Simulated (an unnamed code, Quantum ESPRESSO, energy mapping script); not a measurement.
## Spin model of CuF2 monolayer from collinear orders

Aim: the exchange couplings of CuF2 monolayer from the energies of a few collinear orders, and the ordering temperature that they give.

Calculated with Quantum ESPRESSO 7.5; LDA with U = 6.6 eV on Cu d, ortho-atomic projectors; plane waves, U on orthogonalised atomic orbitals unless named otherwise, collinear spin, no spin–orbit coupling.

Report form: the programs' logs are mostly left out.

**1. The starting structure**

The cell holds 3 atoms: 1 Cu and 2 F. Cell: a = 3.733 Å, b = 3.733 Å, c = 15.000 Å, α = 90.0°, β = 90.0°, γ = 90.0°. It derives from CuF2. one layer cut from the bulk crystal, unrelaxed, 15 A of vacuum. Vacuum lies along c.

The cell comes from a database of computed structures, and need not be the one that the compound takes in experiment.

A Hubbard U penalises fractional filling of the shell. It raises the cost of virtual hops to the neighbours, so couplings that rest on such hops usually weaken. These runs use Quantum ESPRESSO.

**2. Order 1: parallel, cell A of 6 atoms**

Each cell gets its own parallel run on the same mesh, so that most of the mesh error cancels in the differences.

The potential files are GBRV's for LDA; pw.x takes the functional from them.

Input file pw.in:

```
&control
  calculation = 'scf'
  prefix = 'pw'
  outdir = './tmp/'
  pseudo_dir = './pseudo/'
  verbosity = 'low'
/
&system
  ibrav = 0
  nat = 6
  ntyp = 2
  ecutwfc = 45
  ecutrho = 360
  nbnd = 47
  occupations = 'smearing'
  smearing = 'fd'
  degauss = 0.00367493
  nspin = 2
  starting_magnetization(1) = 0.0526
/
&electrons
  conv_thr = 1.5e-08
  electron_maxstep = 120
  mixing_beta = 0.3
  mixing_mode = 'plain'
/
ATOMIC_SPECIES
  Cu 63.5460 Cu.upf
  F 18.9984 F.upf
CELL_PARAMETERS angstrom
  3.73279800 0.00000000 0.00000000
  0.00000000 7.46559600 0.00000000
  0.00000000 0.00000000 15.00000000
ATOMIC_POSITIONS crystal
  Cu 0.00000000 0.00000000 0.50000000
  Cu 0.00000000 0.50000000 0.50000000
  F 0.50000000 0.00000000 0.50000000
  F 0.50000000 0.50000000 0.50000000
  F 0.00000000 0.25000000 0.50000000
  F 0.00000000 0.75000000 0.50000000
K_POINTS automatic
  7 4 1 0 0 0
HUBBARD {ortho-atomic}
U Cu-3d 6.6
```

Command:

```
$ OMP_NUM_THREADS=1 mpirun -n 8 pw.x -nk 4 -in pw.in > pw.out
```

Wall time 42 s (8 MPI ranks of Arm Neoverse V2, shared host); peak memory 2.1 GiB; 5.6 min of CPU time.

Spin moment in the sphere by atom:

| atom | spin moment in the sphere (μB) |
| --- | --- |
| Cu1 | 0.819 |
| Cu2 | 0.819 |
| F3 | 0.079 |
| F4 | 0.079 |
| F5 | 0.079 |
| F6 | 0.079 |

The run ends ferromagnetic.

**3. Run 2 (compensated +−; cell A, 6 atoms)**

This order reverses 2 of the 4 neighbours at 3.73 Å, 4 of the 4 neighbours at 5.28 Å and 0 of the 4 neighbours at 7.47 Å, counted for an average magnetic atom.

Edit pw.in of step 2 so:

```diff
@@ -10,6 +10,6 @@
   nat = 6
-  ntyp = 2
+  ntyp = 3
   ecutwfc = 45
   ecutrho = 360
-  nbnd = 47
+  nbnd = 46
   occupations = 'smearing'
@@ -19,2 +19,3 @@
   starting_magnetization(1) = 0.0526
+  starting_magnetization(2) = -0.0526
 /
@@ -27,3 +28,4 @@
 ATOMIC_SPECIES
-  Cu 63.5460 Cu.upf
+  Cu1 63.5460 Cu.upf
+  Cu2 63.5460 Cu.upf
   F 18.9984 F.upf
@@ -34,4 +36,4 @@
 ATOMIC_POSITIONS crystal
-  Cu 0.00000000 0.00000000 0.50000000
-  Cu 0.00000000 0.50000000 0.50000000
+  Cu1 0.00000000 0.00000000 0.50000000
+  Cu2 0.00000000 0.50000000 0.50000000
   F 0.50000000 0.00000000 0.50000000
@@ -43,2 +45,3 @@
 HUBBARD {ortho-atomic}
-U Cu-3d 6.6
+U Cu1-3d 6.6
+U Cu2-3d 6.6
```

The job ended after 48 s (8 MPI ranks; peak memory 2.6 GiB; 6.4 min of CPU time).

Spin moment in the sphere by atom:

| atom | spin moment in the sphere (μB) |
| --- | --- |
| Cu1 | 0.786 |
| Cu2 | -0.786 |
| F3 | 0.070 |
| F4 | -0.070 |
| F5 | 0.000 |
| F6 | 0.000 |

The run ends antiferromagnetic, 61.09 meV a magnetic atom below the parallel order of its cell.

**4. Run 3 (parallel; cell B, 6 atoms)**

The parallel order again, as the reference for this cell.

This run holds the same structure in another cell (a 3.733 → 5.279 Å, γ 90.0 → 45.0°).

Input file pw.in:

```
&control
  calculation = 'scf'
  prefix = 'pw'
  outdir = './tmp/'
  pseudo_dir = './pseudo/'
  verbosity = 'low'
/
&system
  ibrav = 0
  nat = 6
  ntyp = 2
  ecutwfc = 45
  ecutrho = 360
  nbnd = 47
  occupations = 'smearing'
  smearing = 'fd'
  degauss = 0.00367493
  nspin = 2
  starting_magnetization(1) = 0.0526
/
&electrons
  conv_thr = 1.5e-08
  electron_maxstep = 120
  mixing_beta = 0.3
  mixing_mode = 'plain'
/
ATOMIC_SPECIES
  Cu 63.5460 Cu.upf
  F 18.9984 F.upf
CELL_PARAMETERS angstrom
  3.73279800 3.73279800 0.00000000
  0.00000000 7.46559600 0.00000000
  0.00000000 0.00000000 15.00000000
ATOMIC_POSITIONS crystal
  Cu 0.00000000 0.00000000 0.50000000
  Cu 0.00000000 0.50000000 0.50000000
  F 0.50000000 0.75000000 0.50000000
  F 0.50000000 0.25000000 0.50000000
  F 0.00000000 0.25000000 0.50000000
  F 0.00000000 0.75000000 0.50000000
K_POINTS automatic
  7 7 1 0 0 0
HUBBARD {ortho-atomic}
U Cu-3d 6.6
```

Command:

```
$ OMP_NUM_THREADS=1 mpirun -n 8 pw.x -nk 8 -in pw.in > pw.out
```

Wall time 53 s (8 MPI ranks); peak memory 3.3 GiB; 7.1 min of CPU time.

The run ends ferromagnetic. For each magnetic atom its energy differs from the parallel run of the first cell by -0.01 meV, an error that one common reference would have brought in.

**5. Run 4 (compensated +−; cell B, 6 atoms)**

This order reverses 4 of the 4 neighbours at 3.73 Å, 0 of the 4 neighbours at 5.28 Å and 0 of the 4 neighbours at 7.47 Å, counted for an average magnetic atom.

Edit pw.in of step 4 so:

```diff
@@ -10,6 +10,6 @@
   nat = 6
-  ntyp = 2
+  ntyp = 3
   ecutwfc = 45
   ecutrho = 360
-  nbnd = 47
+  nbnd = 46
   occupations = 'smearing'
@@ -19,2 +19,3 @@
   starting_magnetization(1) = 0.0526
+  starting_magnetization(2) = -0.0526
 /
@@ -27,3 +28,4 @@
 ATOMIC_SPECIES
-  Cu 63.5460 Cu.upf
+  Cu1 63.5460 Cu.upf
+  Cu2 63.5460 Cu.upf
   F 18.9984 F.upf
@@ -34,4 +36,4 @@
 ATOMIC_POSITIONS crystal
-  Cu 0.00000000 0.00000000 0.50000000
-  Cu 0.00000000 0.50000000 0.50000000
+  Cu1 0.00000000 0.00000000 0.50000000
+  Cu2 0.00000000 0.50000000 0.50000000
   F 0.50000000 0.75000000 0.50000000
@@ -43,2 +45,3 @@
 HUBBARD {ortho-atomic}
-U Cu-3d 6.6
+U Cu1-3d 6.6
+U Cu2-3d 6.6
```

The job ended after 58 s (8 MPI ranks; peak memory 3.3 GiB).

The run ends antiferromagnetic, 111.53 meV a magnetic atom below the parallel order of its cell.

**6. Run 5 (parallel; cell C, 9 atoms)**

Input file pw.in:

```
&control
  calculation = 'scf'
  prefix = 'pw'
  outdir = './tmp/'
  pseudo_dir = './pseudo/'
  verbosity = 'low'
/
&system
  ibrav = 0
  nat = 9
  ntyp = 2
  ecutwfc = 45
  ecutrho = 360
  nbnd = 68
  occupations = 'smearing'
  smearing = 'fd'
  degauss = 0.00367493
  nspin = 2
  starting_magnetization(1) = 0.0526
/
&electrons
  conv_thr = 2.2e-08
  electron_maxstep = 120
  mixing_beta = 0.3
  mixing_mode = 'plain'
/
ATOMIC_SPECIES
  Cu 63.5460 Cu.upf
  F 18.9984 F.upf
CELL_PARAMETERS angstrom
  3.73279800 3.73279800 0.00000000
  0.00000000 11.19839400 0.00000000
  0.00000000 0.00000000 15.00000000
ATOMIC_POSITIONS crystal
  Cu 0.00000000 0.00000000 0.50000000
  Cu 0.00000000 0.33333333 0.50000000
  Cu 0.00000000 0.66666667 0.50000000
  F 0.50000000 0.83333333 0.50000000
  F 0.50000000 0.16666667 0.50000000
  F 0.50000000 0.50000000 0.50000000
  F 0.00000000 0.16666667 0.50000000
  F 0.00000000 0.50000000 0.50000000
  F 0.00000000 0.83333333 0.50000000
K_POINTS automatic
  9 3 1 0 0 0
HUBBARD {ortho-atomic}
U Cu-3d 6.6
```

Command:

```
$ OMP_NUM_THREADS=1 mpirun -n 8 pw.x -nk 4 -in pw.in > pw.out
```

It took 2.2 min on 8 MPI ranks; peak memory 3.7 GiB; 18 min of CPU time.

The run ends ferromagnetic. For each magnetic atom its energy differs from the parallel run of the first cell by 0.01 meV, an error that one common reference would have brought in.

**7. Order 6: uncompensated ++−, cell C of 9 atoms**

This order reverses 2.67 of the 4 neighbours at 3.73 Å, 1.33 of the 4 neighbours at 5.28 Å and 2.67 of the 4 neighbours at 7.47 Å, counted for an average magnetic atom.

Edit pw.in of step 6 so:

```diff
@@ -10,6 +10,6 @@
   nat = 9
-  ntyp = 2
+  ntyp = 3
   ecutwfc = 45
   ecutrho = 360
-  nbnd = 68
+  nbnd = 67
   occupations = 'smearing'
@@ -19,2 +19,3 @@
   starting_magnetization(1) = 0.0526
+  starting_magnetization(2) = -0.0526
 /
@@ -27,3 +28,4 @@
 ATOMIC_SPECIES
-  Cu 63.5460 Cu.upf
+  Cu1 63.5460 Cu.upf
+  Cu2 63.5460 Cu.upf
   F 18.9984 F.upf
@@ -34,5 +36,5 @@
 ATOMIC_POSITIONS crystal
-  Cu 0.00000000 0.00000000 0.50000000
-  Cu 0.00000000 0.33333333 0.50000000
-  Cu 0.00000000 0.66666667 0.50000000
+  Cu1 0.00000000 0.00000000 0.50000000
+  Cu1 0.00000000 0.33333333 0.50000000
+  Cu2 0.00000000 0.66666667 0.50000000
   F 0.50000000 0.83333333 0.50000000
@@ -46,2 +48,3 @@
 HUBBARD {ortho-atomic}
-U Cu-3d 6.6
+U Cu1-3d 6.6
+U Cu2-3d 6.6
```

Elapsed: 2.2 min, on 8 MPI ranks; peak memory 3.9 GiB; 18 min of CPU time.

The run ends ferrimagnetic, 79.16 meV a magnetic atom below the parallel order of its cell.

**8. Run 7 (parallel; cell D, 9 atoms)**

This run holds the same structure in another cell (a 5.279 → 3.733 Å, γ 45.0 → 90.0°).

Input file pw.in:

```
&control
  calculation = 'scf'
  prefix = 'pw'
  outdir = './tmp/'
  pseudo_dir = './pseudo/'
  verbosity = 'low'
/
&system
  ibrav = 0
  nat = 9
  ntyp = 2
  ecutwfc = 45
  ecutrho = 360
  nbnd = 68
  occupations = 'smearing'
  smearing = 'fd'
  degauss = 0.00367493
  nspin = 2
  starting_magnetization(1) = 0.0526
/
&electrons
  conv_thr = 2.2e-08
  electron_maxstep = 120
  mixing_beta = 0.3
  mixing_mode = 'plain'
/
ATOMIC_SPECIES
  Cu 63.5460 Cu.upf
  F 18.9984 F.upf
CELL_PARAMETERS angstrom
  3.73279800 0.00000000 0.00000000
  0.00000000 11.19839400 0.00000000
  0.00000000 0.00000000 15.00000000
ATOMIC_POSITIONS crystal
  Cu 0.00000000 0.00000000 0.50000000
  Cu 0.00000000 0.33333333 0.50000000
  Cu 0.00000000 0.66666667 0.50000000
  F 0.50000000 0.00000000 0.50000000
  F 0.50000000 0.33333333 0.50000000
  F 0.50000000 0.66666667 0.50000000
  F 0.00000000 0.16666667 0.50000000
  F 0.00000000 0.50000000 0.50000000
  F 0.00000000 0.83333333 0.50000000
K_POINTS automatic
  7 3 1 0 0 0
HUBBARD {ortho-atomic}
U Cu-3d 6.6
```

Elapsed: 74 s, on 8 MPI ranks; peak memory 3.4 GiB; 9.8 min of CPU time.

The run ends ferromagnetic. For each magnetic atom its energy differs from the parallel run of the first cell by 0.05 meV, an error that one common reference would have brought in.

**9. Order 8: uncompensated ++−, cell D of 9 atoms**

This order reverses 1.33 of the 4 neighbours at 3.73 Å, 2.67 of the 4 neighbours at 5.28 Å and 1.33 of the 4 neighbours at 7.47 Å, counted for an average magnetic atom.

Edit pw.in of step 8 so:

```diff
@@ -10,6 +10,6 @@
   nat = 9
-  ntyp = 2
+  ntyp = 3
   ecutwfc = 45
   ecutrho = 360
-  nbnd = 68
+  nbnd = 67
   occupations = 'smearing'
@@ -19,2 +19,3 @@
   starting_magnetization(1) = 0.0526
+  starting_magnetization(2) = -0.0526
 /
@@ -27,3 +28,4 @@
 ATOMIC_SPECIES
-  Cu 63.5460 Cu.upf
+  Cu1 63.5460 Cu.upf
+  Cu2 63.5460 Cu.upf
   F 18.9984 F.upf
@@ -34,5 +36,5 @@
 ATOMIC_POSITIONS crystal
-  Cu 0.00000000 0.00000000 0.50000000
-  Cu 0.00000000 0.33333333 0.50000000
-  Cu 0.00000000 0.66666667 0.50000000
+  Cu1 0.00000000 0.00000000 0.50000000
+  Cu1 0.00000000 0.33333333 0.50000000
+  Cu2 0.00000000 0.66666667 0.50000000
   F 0.50000000 0.00000000 0.50000000
@@ -46,2 +48,3 @@
 HUBBARD {ortho-atomic}
-U Cu-3d 6.6
+U Cu1-3d 6.6
+U Cu2-3d 6.6
```

The job ended after 99 s (8 MPI ranks; peak memory 3.5 GiB).

The run ends ferrimagnetic, 41.57 meV a magnetic atom below the parallel order of its cell.

**10. Mapping onto a Heisenberg model**

Each energy difference is a sum of couplings weighted by the pairs that the order reverses. A few near shells are fitted to the differences by least squares. Energies are those extrapolated to zero occupation width, not the free energies F.

Energies from the parallel order of the same cell:

| order | atoms | energy (meV a magnetic atom) | moments (μB) | moments kept as typed | opposed neighbours at 3.73, 5.28, 7.47 Å |
| --- | --- | --- | --- | --- | --- |
| parallel in cell A | 6 | 0.00 | 0.82 | yes | 0, 0, 0 |
| compensated +− in cell A | 6 | -61.09 | 0.79 | yes | 2, 4, 0 |
| parallel in cell B | 6 | 0.00 | 0.82 | yes | 0, 0, 0 |
| compensated +− in cell B | 6 | -111.53 | 0.76 | yes | 4, 0, 0 |
| parallel in cell C | 9 | 0.00 | 0.82 | yes | 0, 0, 0 |
| uncompensated ++− in cell C | 9 | -79.16 | 0.75 to 0.79 | yes | 2.67, 1.33, 2.67 |
| parallel in cell D | 9 | 0.00 | 0.82 | yes | 0, 0, 0 |
| uncompensated ++− in cell D | 9 | -41.57 | 0.79 to 0.80 | yes | 1.33, 2.67, 1.33 |

Couplings from the energies, with E = −Σ J e·e over ordered pairs:

| pair | distance (Å) | neighbours | J (meV) |
| --- | --- | --- | --- |
| Cu–Cu | 3.73 | 4 | -14.0 |
| Cu–Cu | 5.28 | 4 | -0.632 |
| Cu–Cu | 7.47 | 4 | -0.531 |

Adding the shell at 8.35 Å gives -14, -0.67, -0.48 and 0.084 meV and a mean-field temperature of 396 K, an exact solve that tests nothing.

Limits of this fit: couplings between layers, chains or clusters are absent from the fit or under 2 % of the largest, so temperatures below mark short-range order.

In mean field these couplings order at 396 K, and give a Curie–Weiss temperature of -468 K.

**11. Monte Carlo**

Mean field ignores fluctuations and overstates the ordering temperature, so the model is also sampled. The heat capacity peaks where order sets in.

Classical unit spins with these couplings on 26×18×1 copies of a cell that holds the lowest order (936 spins), heat-bath sweeps, cooled from random directions, 1188 sweeps to settle and 3566 measured at each temperature, averaged over 8 runs.

| T (K) | heat capacity (k_B a spin) |
| --- | --- |
| 47.5 | 1.04 |
| 81.2 | 1.10 |
| 132 | 1.22 |
| 166 | 1.44 |
| 199 | 1.63 |
| 250 | 1.18 |
| 284 | 0.93 |
| 317 | 0.74 |
| 351 | 0.58 |
| 402 | 0.44 |
| 435 | 0.38 |

The smoothed heat capacity has a broad peak at 192 K. An isotropic layer has no long-range order above 0 K, so no order parameter is shown.

**12. Comparison**

The first set of orders, under PBE+U (6.6 eV), QE, GBRV, took 1.6 h of CPU time summed over its finished orders (seed run apart), these 86 min.

| quantity | this set | first set |
| --- | --- | --- |
| J at 3.73 Å, meV | -14.0 | -11.5 |
| J at 5.28 Å, meV | -0.632 | -0.508 |
| J at 7.47 Å, meV | -0.531 | -0.339 |
| ordering temperature, mean field, K | 396 | 331 |
| heat-capacity peak, Monte Carlo, K | 192 | 160 |

The coupling that led in the first set goes from -11.5 to -14.0 meV.

**13. What came out**

| Item | Value |
| --- | --- |
| lowest order tried | compensated +− in cell B |
| largest fitted value, Cu–Cu at 3.73 Å | -14.0 meV |
| ordering temperature, mean field | 396 K |
| heat-capacity peak, Monte Carlo | 192 K |

Of the orders tried, CuF2 monolayer prefers the order “compensated +− in cell B” under LDA+U (6.6 eV), QE, GBRV, with 4 of 4 neighbours at 3.73 Å, 0 of 4 neighbours at 5.28 Å and 0 of 4 neighbours at 7.47 Å opposed. The coupling at 3.73 Å is 1.2 times that of the first set, at 0.87 times the CPU time. The largest fitted coupling is the Cu–Cu pair at 3.73 Å, antiferromagnetic at -14 meV, across a ligand at about 180°. The orders also reverse pairs at 8.35 Å, which are not fitted, so the fitted values hold their part too. With 4 differences for 3 couplings the fit misses by 0.43 meV at most, a small part of the spread. In the fitted orders moments change by up to 8.2 % against the parallel run of the same cell, so the mapping is rough. The fitted couplings above 2 % of the largest link the moments within layers only, where isotropic couplings give no order above 0 K. The peak at 192 K marks where short-range order sets in on this finite lattice; real ordering needs anisotropy.

1 further run of the session is left out of this account and of its counts and ranges: runs hit by known faults of a program or its files, repeats, responses too ill-conditioned to give a U, cells squeezed past sense, harmless faults, or fits whose shells could not be counted again from the structure.

[Logs and program files are shortened in this print: banners, set-up blocks, solver, clock and traceback lines can be left out without a mark of their own.]

[Logs are printed without paths, hosts, clocks, repeated set-up lines and the standing remarks that a program may print on its own settings, such as how far it seeks lower states.]

[Hosts, paths, dates, database ids (printed as entryN), source tags and the programs' standing remarks are cut or masked in the printed files.]

[Where a cell is said to come from a database of computed structures, the database is the Materials Project.]
